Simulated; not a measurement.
# Monolayer HgBr2: surface electronic structure, part 3 of 3

Wanted: the bands by layer, the work function or ionisation potential, and valence spectra of monolayer HgBr2.

DFT, r2SCAN, plane-wave PAW, default files, scalar-relativistic (the session's first sound run).

So far, gap on the k-mesh (eV): step 2 (the crystal that the slab is cut from) 2.98.

## Step 6: A slab without images along the normal

This step: DFT, r2SCAN, plane-wave PAW, default files, scalar-relativistic.

Cutting the Coulomb interaction along the normal removes the images by another route.

Input file input.yaml:

```yaml
crystal:
  lattice:
    - [4.1135625679, 0.0, 0.0]
    - [1.510176373, 3.8263251721, 0.0]
    - [0.0, 0.0, 18.2599788]
  atoms:
    - { symbol: Br, position: [0.4384888966, 0.4384888966, 0.5906635181] }
    - { symbol: Hg, position: [0.1685626256, 0.1685626256, 0.4999603738] }
    - { symbol: Br, position: [0.8985484778, 0.8985484778, 0.4092736221] }
  periodic: [true, true, false]
kpoints:
  mp_grid: { grid: [8, 8, 1] }
scf:
  occupations: { method: fermi_dirac, width: 0.02 }
  n_extra_bands: 8
hamiltonian:
  xc: r2scan
  pseudopotentials: { kind: paw }
output:
  forces: true
  write_potential: true
  volumetric_format: []
  dos:
    projected: true
    de: 0.05
    e_range: [-30, 12]
    method: { smearing: { sigma: 0.12, scheme: gaussian } }
```

Run with:

```bash
dft run input.yaml --threads 2 --pin off --max-ram 4096MiB --backend cpu --events-out ev --progress --plain --runs-dir out
```

It took 38 s on 2 threads of Arm Neoverse V1, shared host; peak memory 1.5 GiB.

Numbers from this step:

| Item | Value |
| --- | --- |
| free energy | -19415.1980 eV |
| Fermi energy | -5.725 eV |
| gap on the k-mesh | 3.295 eV |
| ionisation potential, upper face | 7.375 eV |
| upper vacuum level less the lowest empty level (Kohn–Sham affinity) | 4.08 eV |
| ionisation potential, lower face | 7.374 eV |

This run's widths, added to any smearing of the DOS itself: Gaussian 0.2 eV, Lorentzian 0.05 eV plus 0.03 an eV of depth. Intensity against binding energy, zero at the valence-band maximum; values in % of the maximum within 13 eV:

```
binding energy (eV)  150 eV  1486.7 eV  9251.7 eV
               -1.0   0.372      0.282      0.234
               -0.5   0.729      0.539      0.408
                0.0    13.6       9.80       6.64
                0.5    55.6       38.9       24.0
                1.0    13.7       9.63       6.12
                1.5    17.2       11.9       7.38
                2.0    23.3       16.0       9.79
                2.5    7.30       5.11       3.48
                3.0    6.74       5.26       6.54
                3.5    13.4       10.7       13.7
                4.0    2.74       2.51       2.66
                4.5    5.48       5.36       5.41
                5.0    53.4       53.4       53.4
                5.5    91.0       90.6       90.3
                6.0    42.8       40.6       41.0
                6.5    14.8       13.8       14.0
                7.0    2.85       2.66       2.73
                7.5    1.41       1.28       1.35
                8.0   0.912      0.799      0.869
                8.5   0.688      0.569      0.652
                9.0   0.581      0.446      0.546
                9.5   0.541      0.380      0.504
               10.0   0.550      0.351      0.509
               10.5   0.611      0.353      0.561
               11.0   0.742      0.390      0.678
               11.5   0.996      0.483      0.906
               12.0    1.51      0.686       1.37
               12.5    2.73       1.18       2.47
               13.0    6.81       2.87       6.15
               13.5    32.8       13.6       29.5
               14.0    56.3       23.7       51.1
               14.5    14.8       6.28       13.5
               15.0    4.20       1.79       3.82
               15.5    1.96      0.849       1.79
               16.0    1.15      0.503       1.04
```

From the valence-band maximum. Table of planar mean, electrostatic potential by z:

```
z (Å)  planar mean, electrostatic potential (eV)
    0                                       7.37
    1                                       7.37
    2                                       7.37
    3                                       7.37
    4                                       7.37
    5                                       7.36
    6                                       7.07
    7                                    -0.0450
    8                                      -1.07
    9                                      -3.76
   10                                      0.621
   11                                      -3.01
   12                                       6.65
   13                                       7.35
   14                                       7.37
   15                                       7.37
   16                                       7.37
   17                                       7.37
   18                                       7.37
   19                                       7.37
   20                                       7.37
   21                                       7.37
   22                                       7.37
   23                                       7.37
   24                                       7.37
   25                                       7.37
   26                                       7.37
   27                                       7.37
   28                                       7.37
   29                                       7.37
   30                                       7.37
```

Spectra as before, but with a recipe of its own (widths, and in some runs the light), which changes peak heights and what is resolved: Gaussian 0.2 eV, Lorentzian 0.05 eV plus 0.03 times the binding energy, linear light, analyser at 10°, emission 0° from the normal, Fermi edge at 20 K; some photon energies differ too.

The two runs compared:

```
              quantity  this run  base run  difference
gap on the k-mesh (eV)    3.2946    3.2945      2.5e-5
```

The ionisation potential, upper vacuum level less the lowest empty level (Kohn–Sham affinity) and gap on the k-mesh move by 0.00 eV at most against the base run, and the converged energy is the same to the last digits.

## Step 7: Spin texture

This step: DFT, r2SCAN, plane-wave PAW, default files, with spin-orbit coupling.

Spinor states on a small grid round the zone centre. With an inversion centre and no moments every level is a pair of opposite spins, so no net spin is expected.

Input file input.yaml:

```yaml
crystal:
  lattice:
    - [4.1135625679, 0.0, 0.0]
    - [1.510176373, 3.8263251721, 0.0]
    - [0.0, 0.0, 18.2599788]
  atoms:
    - { symbol: Br, position: [0.4384888966, 0.4384888966, 0.5906635181] }
    - { symbol: Hg, position: [0.1685626256, 0.1685626256, 0.4999603738] }
    - { symbol: Br, position: [0.8985484778, 0.8985484778, 0.4092736221] }
kpoints:
  mp_grid: { grid: [8, 8, 1] }
  band_path:
    path:
      - [-0.2618775, -0.3397322, 0.0]
      - [-0.1964081, -0.315697, 0.0]
      - [-0.1309388, -0.2916618, 0.0]
      - [-0.0654694, -0.2676266, 0.0]
      - [0.0, -0.2435914, 0.0]
      - [0.0654694, -0.2195562, 0.0]
      # [... 73 more points ...]
      - [0.1964081, 0.315697, 0.0]
      - [0.2618775, 0.3397322, 0.0]
    npoints: 1
scf:
  occupations: { method: fermi_dirac, width: 0.02 }
  n_extra_bands: 16
hamiltonian:
  xc: r2scan
  pseudopotentials: { kind: paw_fr }
output:
  forces: true
  write_potential: true
  volumetric_format: []
  fatbands: true
magnetization:
  noncollinear: true
  spin_orbit: true
```

It took 5.5 min on 2 threads; peak memory 2 GiB; 11 min of CPU time.

Numbers from this step:

| Quantity | Value |
| --- | --- |
| free energy | -19383.4291 eV |
| Fermi energy | -2.094 eV |
| gap on the k-mesh | 3.226 eV |
| ionisation potential, upper face | 7.281 eV |
| upper vacuum level less the lowest empty level (Kohn–Sham affinity) | 4.056 eV |
| ionisation potential, lower face | 7.281 eV |

The spin that the program lists for each member of a degenerate pair is arbitrary, and the pair's sum vanishes, so no texture is drawn.

## Step 8: Summary of results

| Quantity | Value |
| --- | --- |
| ionisation potential | 7.37 eV |
| electron affinity (Kohn–Sham) | 4.08 eV |

In words: The valence top of monolayer HgBr2 lies 7.37 eV below the vacuum and the lowest empty level 4.08 eV without spin–orbit coupling (7.28 and 4.06 eV with it). The gap on the path is direct at Γ. The scalar-relativistic gap is 0.32 eV wider than in the crystal as given, the usual direction, since the bands that disperse along the stacking narrow in few sheets; relaxation of the sheet may add to it. At 1486.7 eV the valence spectrum has its highest listed peaks within 13 eV at 0.5 eV (Br 4p) and 5.4 eV (Hg 5d). The shell named is the one with most of the intensity, cross sections included, not always the one with most states there. With spin-orbit coupling on, the ionisation potential moves from 7.37 to 7.28 eV. With Coulomb interaction cut along the normal, the ionisation potential stays within 0.02 eV. The in-plane lattice is the parent's, not this functional's own, and band edges are sensitive to such strain. Semilocal functionals put filled localised shells such as Hg 5d too near the top of the filled states. The affinity uses the Kohn–Sham gap, which is too small, so the true affinity is lower and the true ionisation potential usually higher.

[Logs are printed without paths, hosts, clocks, repeated set-up lines and the standing remarks that a program may print on its own settings, such as how far it seeks lower states.]

[Hosts, paths, dates, database ids (printed as entryN), source tags and the programs' standing remarks are cut or masked in the printed files.]

[Maps of the electrostatic potential energy from the program leave out the sawtooth potential of an applied field or a dipole correction, so their vacuum need not be flat; work functions include it.]
